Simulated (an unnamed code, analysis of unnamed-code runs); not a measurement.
# Migration in Li9S3N (Pm-3m): V_Li hop (2.7 Å), charge −1

Wanted: path and barrier of a jump of Li in Li9S3N (Pm-3m) at charge −1. The case: V_Li hop (2.7 Å), in a cell of 208 host atoms with 1 Li taken out.

Calculated with the unnamed code; plane-wave PAW DFT, PBEsol; relaxation of all atoms of a defect supercell at fixed charge in a uniform background.

## 1. The starting structure

The cell holds 207 atoms: 143 Li, 48 S and 16 N. Its edges and angles: a = 15.428 Å, b = 15.428 Å, c = 15.428 Å, α = 60.0°, β = 60.0°, γ = 60.0°. It derives from Li9S3N (space group Pm-3m). Nearest the centre at fractional (0.410, 0.410, 0.410): Li13 at 1.34 Å, S99 at 2.24 Å, S174 at 2.24 Å, S152 at 2.24 Å, Li118 at 2.56 Å, Li37 at 2.56 Å, Li53 at 2.56 Å, Li93 at 3.32 Å. The cell carries charge −1.

The cell's shortest repeat is 15.4 Å.

## 2. Relaxation of the start point, charge −1

A barrier is counted from a minimum, so both ends are relaxed first. Small random displacements break the symmetry of the ideal sites, so that the defect can distort if it gains by it. The charge of −1 is set by the electron count, and a uniform background keeps the cell neutral.

qm1_c208k1s.start/input.yaml

```yaml
crystal:
  lattice:
    - [0.0, 10.90945599, 10.90945599]
    - [10.90945599, 0.0, 10.90945599]
    - [10.90945599, 10.90945599, 0.0]
  atoms:
    - { symbol: Li, position: [0.05424068, 0.33727795, 0.05424068] }
    - { symbol: Li, position: [0.30424068, 0.08727795, 0.30424068] }
    - { symbol: Li, position: [0.05424068, 0.05424068, 0.05424068] }
    - { symbol: Li, position: [0.30424068, 0.30424068, 0.30424068] }
    - { symbol: Li, position: [0.19575932, 0.19575932, 0.19575932] }
    - { symbol: Li, position: [0.19575932, 0.41272205, 0.19575932] }
    - { symbol: Li, position: [0.44575932, 0.16272205, 0.44575932] }
    - { symbol: Li, position: [0.16272205, 0.44575932, 0.44575932] }
    - { symbol: Li, position: [0.41272205, 0.19575932, 0.19575932] }
    - { symbol: Li, position: [0.05424068, 0.05424068, 0.33727795] }
    - { symbol: Li, position: [0.30424068, 0.30424068, 0.08727795] }
    - { symbol: Li, position: [0.125, 0.125, 0.125] }
    - { symbol: Li, position: [0.375, 0.375, 0.375] }
    - { symbol: Li, position: [0.08727795, 0.30424068, 0.30424068] }
    - { symbol: Li, position: [0.33727795, 0.05424068, 0.05424068] }
    - { symbol: Li, position: [0.19575932, 0.19575932, 0.41272205] }
    - { symbol: Li, position: [0.44575932, 0.44575932, 0.16272205] }
    - { symbol: S, position: [0.0, 0.0, 0.25] }
    - { symbol: S, position: [0.25, 0.25, 0.0] }
    - { symbol: S, position: [0.0, 0.25, 0.25] }
    - { symbol: S, position: [0.25, 0.0, 0.0] }
    - { symbol: S, position: [0.0, 0.25, 0.0] }
    - { symbol: S, position: [0.25, 0.0, 0.25] }
    - { symbol: "N", position: [0.0, 0.0, 0.0] }
    - { symbol: "N", position: [0.25, 0.25, 0.25] }
    - { symbol: Li, position: [0.05424068, 0.33727795, 0.55424068] }
    - { symbol: Li, position: [0.30424068, 0.08727795, 0.80424068] }
    - { symbol: Li, position: [0.05424068, 0.05424068, 0.55424068] }
    - { symbol: Li, position: [0.30424068, 0.30424068, 0.80424068] }
    - { symbol: Li, position: [0.19575932, 0.19575932, 0.69575932] }
    - { symbol: Li, position: [0.44575932, 0.44575932, 0.94575932] }
    - { symbol: Li, position: [0.19575932, 0.41272205, 0.69575932] }
    - { symbol: Li, position: [0.44575932, 0.16272205, 0.94575932] }
    - { symbol: Li, position: [0.16272205, 0.44575932, 0.94575932] }
    - { symbol: Li, position: [0.41272205, 0.19575932, 0.69575932] }
    - { symbol: Li, position: [0.05424068, 0.05424068, 0.83727795] }
    - { symbol: Li, position: [0.30424068, 0.30424068, 0.58727795] }
    - { symbol: Li, position: [0.125, 0.125, 0.625] }
    - { symbol: Li, position: [0.375, 0.375, 0.875] }
    - { symbol: Li, position: [0.08727795, 0.30424068, 0.80424068] }
    - { symbol: Li, position: [0.33727795, 0.05424068, 0.55424068] }
    - { symbol: Li, position: [0.19575932, 0.19575932, 0.91272205] }
    - { symbol: Li, position: [0.44575932, 0.44575932, 0.66272205] }
    - { symbol: S, position: [0.0, 0.0, 0.75] }
    - { symbol: S, position: [0.25, 0.25, 0.5] }
    - { symbol: S, position: [0.0, 0.25, 0.75] }
    - { symbol: S, position: [0.25, 0.0, 0.5] }
    - { symbol: S, position: [0.0, 0.25, 0.5] }
    - { symbol: S, position: [0.25, 0.0, 0.75] }
    - { symbol: "N", position: [0.0, 0.0, 0.5] }
    - { symbol: "N", position: [0.25, 0.25, 0.75] }
    - { symbol: Li, position: [0.05424068, 0.83727795, 0.05424068] }
    - { symbol: Li, position: [0.30424068, 0.58727795, 0.30424068] }
    - { symbol: Li, position: [0.05424068, 0.55424068, 0.05424068] }
    - { symbol: Li, position: [0.30424068, 0.80424068, 0.30424068] }
    - { symbol: Li, position: [0.19575932, 0.69575932, 0.19575932] }
    - { symbol: Li, position: [0.44575932, 0.94575932, 0.44575932] }
    - { symbol: Li, position: [0.19575932, 0.91272205, 0.19575932] }
    - { symbol: Li, position: [0.44575932, 0.66272205, 0.44575932] }
    - { symbol: Li, position: [0.16272205, 0.94575932, 0.44575932] }
    - { symbol: Li, position: [0.41272205, 0.69575932, 0.19575932] }
    - { symbol: Li, position: [0.05424068, 0.55424068, 0.33727795] }
    - { symbol: Li, position: [0.30424068, 0.80424068, 0.08727795] }
    - { symbol: Li, position: [0.125, 0.625, 0.125] }
    - { symbol: Li, position: [0.375, 0.875, 0.375] }
    - { symbol: Li, position: [0.08727795, 0.80424068, 0.30424068] }
    - { symbol: Li, position: [0.33727795, 0.55424068, 0.05424068] }
    - { symbol: Li, position: [0.19575932, 0.69575932, 0.41272205] }
    - { symbol: Li, position: [0.44575932, 0.94575932, 0.16272205] }
    - { symbol: S, position: [0.0, 0.5, 0.25] }
    - { symbol: S, position: [0.25, 0.75, 0.0] }
    - { symbol: S, position: [0.0, 0.75, 0.25] }
    - { symbol: S, position: [0.25, 0.5, 0.0] }
    - { symbol: S, position: [0.0, 0.75, 0.0] }
    - { symbol: S, position: [0.25, 0.5, 0.25] }
    - { symbol: "N", position: [0.0, 0.5, 0.0] }
    - { symbol: "N", position: [0.25, 0.75, 0.25] }
    - { symbol: Li, position: [0.05424068, 0.83727795, 0.55424068] }
    - { symbol: Li, position: [0.30424068, 0.58727795, 0.80424068] }
    - { symbol: Li, position: [0.05424068, 0.55424068, 0.55424068] }
    - { symbol: Li, position: [0.30424068, 0.80424068, 0.80424068] }
    - { symbol: Li, position: [0.19575932, 0.69575932, 0.69575932] }
    - { symbol: Li, position: [0.44575932, 0.94575932, 0.94575932] }
    - { symbol: Li, position: [0.19575932, 0.91272205, 0.69575932] }
    - { symbol: Li, position: [0.44575932, 0.66272205, 0.94575932] }
    - { symbol: Li, position: [0.16272205, 0.94575932, 0.94575932] }
    - { symbol: Li, position: [0.41272205, 0.69575932, 0.69575932] }
    - { symbol: Li, position: [0.05424068, 0.55424068, 0.83727795] }
    - { symbol: Li, position: [0.30424068, 0.80424068, 0.58727795] }
    - { symbol: Li, position: [0.125, 0.625, 0.625] }
    - { symbol: Li, position: [0.375, 0.875, 0.875] }
    - { symbol: Li, position: [0.08727795, 0.80424068, 0.80424068] }
    - { symbol: Li, position: [0.33727795, 0.55424068, 0.55424068] }
    - { symbol: Li, position: [0.19575932, 0.69575932, 0.91272205] }
    - { symbol: Li, position: [0.44575932, 0.94575932, 0.66272205] }
    - { symbol: S, position: [0.0, 0.5, 0.75] }
    - { symbol: S, position: [0.25, 0.75, 0.5] }
    - { symbol: S, position: [0.0, 0.75, 0.75] }
    - { symbol: S, position: [0.25, 0.5, 0.5] }
    - { symbol: S, position: [0.0, 0.75, 0.5] }
    - { symbol: S, position: [0.25, 0.5, 0.75] }
    - { symbol: "N", position: [0.0, 0.5, 0.5] }
    - { symbol: "N", position: [0.25, 0.75, 0.75] }
    - { symbol: Li, position: [0.55424068, 0.33727795, 0.05424068] }
    - { symbol: Li, position: [0.80424068, 0.08727795, 0.30424068] }
    - { symbol: Li, position: [0.55424068, 0.05424068, 0.05424068] }
    - { symbol: Li, position: [0.80424068, 0.30424068, 0.30424068] }
    - { symbol: Li, position: [0.69575932, 0.19575932, 0.19575932] }
    - { symbol: Li, position: [0.94575932, 0.44575932, 0.44575932] }
    - { symbol: Li, position: [0.69575932, 0.41272205, 0.19575932] }
    - { symbol: Li, position: [0.94575932, 0.16272205, 0.44575932] }
    - { symbol: Li, position: [0.66272205, 0.44575932, 0.44575932] }
    - { symbol: Li, position: [0.91272205, 0.19575932, 0.19575932] }
    - { symbol: Li, position: [0.55424068, 0.05424068, 0.33727795] }
    - { symbol: Li, position: [0.80424068, 0.30424068, 0.08727795] }
    - { symbol: Li, position: [0.625, 0.125, 0.125] }
    - { symbol: Li, position: [0.875, 0.375, 0.375] }
    - { symbol: Li, position: [0.58727795, 0.30424068, 0.30424068] }
    - { symbol: Li, position: [0.83727795, 0.05424068, 0.05424068] }
    - { symbol: Li, position: [0.69575932, 0.19575932, 0.41272205] }
    - { symbol: Li, position: [0.94575932, 0.44575932, 0.16272205] }
    - { symbol: S, position: [0.5, 0.0, 0.25] }
    - { symbol: S, position: [0.75, 0.25, 0.0] }
    - { symbol: S, position: [0.5, 0.25, 0.25] }
    - { symbol: S, position: [0.75, 0.0, 0.0] }
    - { symbol: S, position: [0.5, 0.25, 0.0] }
    - { symbol: S, position: [0.75, 0.0, 0.25] }
    - { symbol: "N", position: [0.5, 0.0, 0.0] }
    - { symbol: "N", position: [0.75, 0.25, 0.25] }
    - { symbol: Li, position: [0.55424068, 0.33727795, 0.55424068] }
    - { symbol: Li, position: [0.80424068, 0.08727795, 0.80424068] }
    - { symbol: Li, position: [0.55424068, 0.05424068, 0.55424068] }
    - { symbol: Li, position: [0.80424068, 0.30424068, 0.80424068] }
    - { symbol: Li, position: [0.69575932, 0.19575932, 0.69575932] }
    - { symbol: Li, position: [0.94575932, 0.44575932, 0.94575932] }
    - { symbol: Li, position: [0.69575932, 0.41272205, 0.69575932] }
    - { symbol: Li, position: [0.94575932, 0.16272205, 0.94575932] }
    - { symbol: Li, position: [0.66272205, 0.44575932, 0.94575932] }
    - { symbol: Li, position: [0.91272205, 0.19575932, 0.69575932] }
    - { symbol: Li, position: [0.55424068, 0.05424068, 0.83727795] }
    - { symbol: Li, position: [0.80424068, 0.30424068, 0.58727795] }
    - { symbol: Li, position: [0.625, 0.125, 0.625] }
    - { symbol: Li, position: [0.875, 0.375, 0.875] }
    - { symbol: Li, position: [0.58727795, 0.30424068, 0.80424068] }
    - { symbol: Li, position: [0.83727795, 0.05424068, 0.55424068] }
    - { symbol: Li, position: [0.69575932, 0.19575932, 0.91272205] }
    - { symbol: Li, position: [0.94575932, 0.44575932, 0.66272205] }
    - { symbol: S, position: [0.5, 0.0, 0.75] }
    - { symbol: S, position: [0.75, 0.25, 0.5] }
    - { symbol: S, position: [0.5, 0.25, 0.75] }
    - { symbol: S, position: [0.75, 0.0, 0.5] }
    - { symbol: S, position: [0.5, 0.25, 0.5] }
    - { symbol: S, position: [0.75, 0.0, 0.75] }
    - { symbol: "N", position: [0.5, 0.0, 0.5] }
    - { symbol: "N", position: [0.75, 0.25, 0.75] }
    - { symbol: Li, position: [0.55424068, 0.83727795, 0.05424068] }
    - { symbol: Li, position: [0.80424068, 0.58727795, 0.30424068] }
    - { symbol: Li, position: [0.55424068, 0.55424068, 0.05424068] }
    - { symbol: Li, position: [0.80424068, 0.80424068, 0.30424068] }
    - { symbol: Li, position: [0.69575932, 0.69575932, 0.19575932] }
    - { symbol: Li, position: [0.94575932, 0.94575932, 0.44575932] }
    - { symbol: Li, position: [0.69575932, 0.91272205, 0.19575932] }
    - { symbol: Li, position: [0.94575932, 0.66272205, 0.44575932] }
    - { symbol: Li, position: [0.66272205, 0.94575932, 0.44575932] }
    - { symbol: Li, position: [0.91272205, 0.69575932, 0.19575932] }
    - { symbol: Li, position: [0.55424068, 0.55424068, 0.33727795] }
    - { symbol: Li, position: [0.80424068, 0.80424068, 0.08727795] }
    - { symbol: Li, position: [0.625, 0.625, 0.125] }
    - { symbol: Li, position: [0.875, 0.875, 0.375] }
    - { symbol: Li, position: [0.58727795, 0.80424068, 0.30424068] }
    - { symbol: Li, position: [0.83727795, 0.55424068, 0.05424068] }
    - { symbol: Li, position: [0.69575932, 0.69575932, 0.41272205] }
    - { symbol: Li, position: [0.94575932, 0.94575932, 0.16272205] }
    - { symbol: S, position: [0.5, 0.5, 0.25] }
    - { symbol: S, position: [0.75, 0.75, 0.0] }
    - { symbol: S, position: [0.5, 0.75, 0.25] }
    - { symbol: S, position: [0.75, 0.5, 0.0] }
    - { symbol: S, position: [0.5, 0.75, 0.0] }
    - { symbol: S, position: [0.75, 0.5, 0.25] }
    - { symbol: "N", position: [0.5, 0.5, 0.0] }
    - { symbol: "N", position: [0.75, 0.75, 0.25] }
    - { symbol: Li, position: [0.55424068, 0.83727795, 0.55424068] }
    - { symbol: Li, position: [0.80424068, 0.58727795, 0.80424068] }
    - { symbol: Li, position: [0.55424068, 0.55424068, 0.55424068] }
    - { symbol: Li, position: [0.80424068, 0.80424068, 0.80424068] }
    - { symbol: Li, position: [0.69575932, 0.69575932, 0.69575932] }
    - { symbol: Li, position: [0.94575932, 0.94575932, 0.94575932] }
    - { symbol: Li, position: [0.69575932, 0.91272205, 0.69575932] }
    - { symbol: Li, position: [0.94575932, 0.66272205, 0.94575932] }
    - { symbol: Li, position: [0.66272205, 0.94575932, 0.94575932] }
    - { symbol: Li, position: [0.91272205, 0.69575932, 0.69575932] }
    - { symbol: Li, position: [0.55424068, 0.55424068, 0.83727795] }
    - { symbol: Li, position: [0.80424068, 0.80424068, 0.58727795] }
    - { symbol: Li, position: [0.625, 0.625, 0.625] }
    - { symbol: Li, position: [0.875, 0.875, 0.875] }
    - { symbol: Li, position: [0.58727795, 0.80424068, 0.80424068] }
    - { symbol: Li, position: [0.83727795, 0.55424068, 0.55424068] }
    - { symbol: Li, position: [0.69575932, 0.69575932, 0.91272205] }
    - { symbol: Li, position: [0.94575932, 0.94575932, 0.66272205] }
    - { symbol: S, position: [0.5, 0.5, 0.75] }
    - { symbol: S, position: [0.75, 0.75, 0.5] }
    - { symbol: S, position: [0.5, 0.75, 0.75] }
    - { symbol: S, position: [0.75, 0.5, 0.5] }
    - { symbol: S, position: [0.5, 0.75, 0.5] }
    - { symbol: S, position: [0.75, 0.5, 0.75] }
    - { symbol: "N", position: [0.5, 0.5, 0.5] }
    - { symbol: "N", position: [0.75, 0.75, 0.75] }
total_charge: -1
basis:
  ecutwfc: 420
  xc_grid: 2
hamiltonian:
  xc: pbesol
kpoints:
  mp_grid: { grid: [1, 1, 1], shift: [0.25, 0.25, 0.25] }
scf:
  occupations: { method: fixed }
  max_iter: 150
output:
  forces: true
relax:
  f_tol: 0.02
  max_steps: 70
  random_displacement: { amplitude: 0.03, seed: 6397 }
```

Run with:

```
$ dft run input.yaml --threads 32 --pin off --max-ram 84787MiB --backend cuda --events-out ev --progress --plain --runs-dir out --max-vram 78GiB
```

Numbers of over 12 decimals in the logs are rounded to 6 here.

The log of the run:

```text
[... repeated set-up lines and file paths are left out, and long positions are rounded to six places ...]
The last accepted step is kept in <dir> (removed where the run ends without a failure and the disk answers)
Engine: dft, aarch64-unknown-linux-gnu
Pseudopotentials: kind: paw
Pseudopotential: Li, paw, valence charge 3, recommended cutoff 420 eV (normal), Li.paw
Pseudopotential: S, paw, valence charge 6, recommended cutoff 420 eV (normal), S.paw
Pseudopotential: N, paw, valence charge 5, recommended cutoff 420 eV (normal), N.paw
Functional definition: PBEsol
  exchange = pbesol_x
  correlation = pbesol_c
[...]
Crystal: 207 atoms, lattice volume = 2596.805 Å³
Basis set: ecut = 420 eV, 50701 PW (Γ), exchange–correlation on 216×216×216 points (8 copies of the dense FFT grid, shifted against one another)
Bands: 606, of which v1, the nominal top of the filled ones, is band 399 counted from 1 (398 counted from 0)
Symmetry: 1 space group operations
k-points: 1
Non-local potential: Li, projectors of the file, l = 0: 3, l = 1: 2, l = 2: 1
Non-local potential: S, projectors of the file, l = 0: 2, l = 1: 2, l = 2: 2
Non-local potential: N, projectors of the file, l = 0: 2, l = 1: 2, l = 2: 1
PAW form: soft (Blöchl's): semilocal exchange-correlation on the pseudo side does not see the compensation charge
PAW frozen core: S, regenerated for the run's functional, and the local potential with it (the file was generated under x = pbe(κ = 0.804, μ = 0.219515), c = pbe(β = 0.066725))
PAW frozen core: N, regenerated for the run's functional, and the local potential with it (the file was generated under x = pbe(κ = 0.804, μ = 0.219515), c = pbe(β = 0.066725))
PAW one-centre angular grid: Li, 110 points (default); XC on 64 Gauss nodes
PAW one-centre angular grid: S, 110 points (default); XC on 64 Gauss nodes
PAW one-centre angular grid: N, 110 points (default); XC on 64 Gauss nodes
Initial density: superposition of atomic densities (neutral atoms scaled as one to the charged cell's electrons: chi_scale 0, normalization atom), corrected by the library's trained network
Initial wavefunctions: pseudopotential atomic-orbital guess
[...]
Functional: x = pbesol(κ = 0.804, μ = 0.123457), c = pbesol(β = 0.046)
SCF iter   1: F=—  HF=-77773.669664 eV  |F-HF|=—  |Δ(HF+E_count)|=         —  Δρ=6.48e-3  dr2=1.38e0  ethr=1.77e-3  ⟨swp⟩=5.0  Hψ=2001  notcnv=0  defer=205
preconditioner: auto → Resta (q_TF=auto, 2.241 Å⁻¹)  ε∞=3.3  [insulator: Δε(μ)=1.614 eV  Ē_g=10.807 eV  n_scr=530 (ndim 8)  ℏωp=16.5 eV  f_vac=0.000  ε∞_Penn≈3.3]
SCF iter   2: F=—  HF=-77773.309888 eV  |F-HF|=—  |Δ(HF+E_count)|=   3.60e-1  Δρ=2.73e-3  dr2=2.13e-1  ethr=1.73e-4  ⟨swp⟩=2.0  Hψ=827  notcnv=0  defer=205
SCF iter   3: F=—  HF=-77773.259218 eV  |F-HF|=—  |Δ(HF+E_count)|=   5.07e-2  Δρ=1.26e-3  dr2=4.97e-2  ethr=2.67e-5  ⟨swp⟩=2.0  Hψ=617  notcnv=0  defer=123
automatic band count: iteration 3 solves 524 bands in place of 606: the levels show a gap, and the empty bands left out lie too high to hold charge; the band table lists the bands solved (type scf.n_extra_bands for more)
[...]
SCF 1 converged in 8 iterations: F = -77773.251080 eV  dr2 = 6.90e-6
[...]
relax step   1: F+E_penalty+E_count = -77773.25107957 eV  Δ(F+E_penalty+E_count) = +0.000e0 eV  max|allowed force component| = 1.024e0 eV/Å  Δτ_max = 0.0000 Å  (8 SCF iters, dr2 threshold 1.00e-5 eV, accepted)
[...]
relax step   2: F+E_penalty+E_count = -77774.32492736 eV  Δ(F+E_penalty+E_count) = -1.074e0 eV  max|allowed force component| = 5.037e-1 eV/Å  Δτ_max = 0.1956 Å  (6 SCF iters, dr2 threshold 6.55e-5 eV, accepted)
[...]
relax step   7: F+E_penalty+E_count = -77774.80857176 eV  Δ(F+E_penalty+E_count) = -3.645e-2 eV  max|allowed force component| = 1.051e-1 eV/Å  Δτ_max = 0.1951 Å  (6 SCF iters, dr2 threshold 6.72e-6 eV, accepted)
[...]
relax step  13: F+E_penalty+E_count = -77775.14628486 eV  Δ(F+E_penalty+E_count) = -6.486e-2 eV  max|allowed force component| = 7.594e-2 eV/Å  Δτ_max = 0.2000 Å  (6 SCF iters, dr2 threshold 5.22e-6 eV, accepted)
[...]
relax step  16: F+E_penalty+E_count = -77775.18286778 eV  Δ(F+E_penalty+E_count) = -2.141e-4 eV  max|allowed force component| = 6.510e-3 eV/Å  Δτ_max = 0.0211 Å  (6 SCF iters, accepted)
[...]
- { symbol: S, position: [0.750209, -0.000832, 0.499015] }
    - { symbol: S, position: [0.503961, 0.245456, 0.503636] }
    - { symbol: S, position: [0.749803, -0.000445, 0.749452] }
    - { symbol: N, position: [0.499528, 0.000132, 0.499203] }
    - { symbol: N, position: [0.749720, 0.249646, 0.749377] }
    - { symbol: Li, position: [0.553925, 0.836318, 0.053970] }
    - { symbol: Li, position: [0.804127, 0.586898, 0.303452] }
    - { symbol: Li, position: [0.552677, 0.552658, 0.054765] }
    - { symbol: Li, position: [0.804069, 0.804056, 0.303432] }
    - { symbol: Li, position: [0.695098, 0.695085, 0.195144] }
    - { symbol: Li, position: [0.945322, 0.945305, 0.445280] }
    - { symbol: Li, position: [0.695040, 0.913100, 0.195159] }
    - { symbol: Li, position: [0.945585, 0.662434, 0.444946] }
    - { symbol: Li, position: [0.662427, 0.945590, 0.444951] }
    - { symbol: Li, position: [0.913101, 0.695035, 0.195157] }
    - { symbol: Li, position: [0.552799, 0.552812, 0.337878] }
    - { symbol: Li, position: [0.803913, 0.803906, 0.086887] }
    - { symbol: Li, position: [0.622010, 0.622011, 0.126932] }
    - { symbol: Li, position: [0.874683, 0.874664, 0.374398] }
[...]
- { symbol: S, position: [0.503974, 0.503976, 0.245101] }
    - { symbol: S, position: [0.749813, 0.749810, -0.000802] }
    - { symbol: S, position: [0.499410, 0.750269, 0.249589] }
    - { symbol: S, position: [0.750201, 0.499354, -0.001159] }
    - { symbol: S, position: [0.499369, 0.750183, -0.001156] }
    - { symbol: S, position: [0.750274, 0.499383, 0.249605] }
    - { symbol: N, position: [0.499538, 0.499541, -0.000221] }
    - { symbol: N, position: [0.749719, 0.749710, 0.249310] }
[...]
- { symbol: Li, position: [0.874697, 0.874716, 0.874370] }
    - { symbol: Li, position: [0.586835, 0.804084, 0.803749] }
    - { symbol: Li, position: [0.837411, 0.553826, 0.553485] }
    - { symbol: Li, position: [0.695008, 0.695009, 0.912714] }
    - { symbol: Li, position: [0.945517, 0.945522, 0.661820] }
    - { symbol: S, position: [0.499818, 0.499831, 0.749172] }
    - { symbol: S, position: [0.749485, 0.749480, 0.499527] }
    - { symbol: S, position: [0.499874, 0.749469, 0.749138] }
    - { symbol: S, position: [0.749513, 0.499826, 0.499480] }
    - { symbol: S, position: [0.499812, 0.749536, 0.499471] }
    - { symbol: S, position: [0.749462, 0.499894, 0.749108] }
    - { symbol: N, position: [0.499532, 0.499543, 0.499226] }
    - { symbol: N, position: [0.749654, 0.749663, 0.749325] }
```

It took 21 s on 1 × NVIDIA GB200 with 32 threads of Arm Neoverse V2, shared host; peak memory 1.5 GiB.

(Continued in part 2 of 2.)

[Logs are printed without paths, hosts, clocks, repeated set-up lines and the standing remarks that a program may print on its own settings, such as how far it seeks lower states.]

[Hosts, paths, dates, database ids (printed as entryN), source tags and the programs' standing remarks are cut or masked in the printed files.]
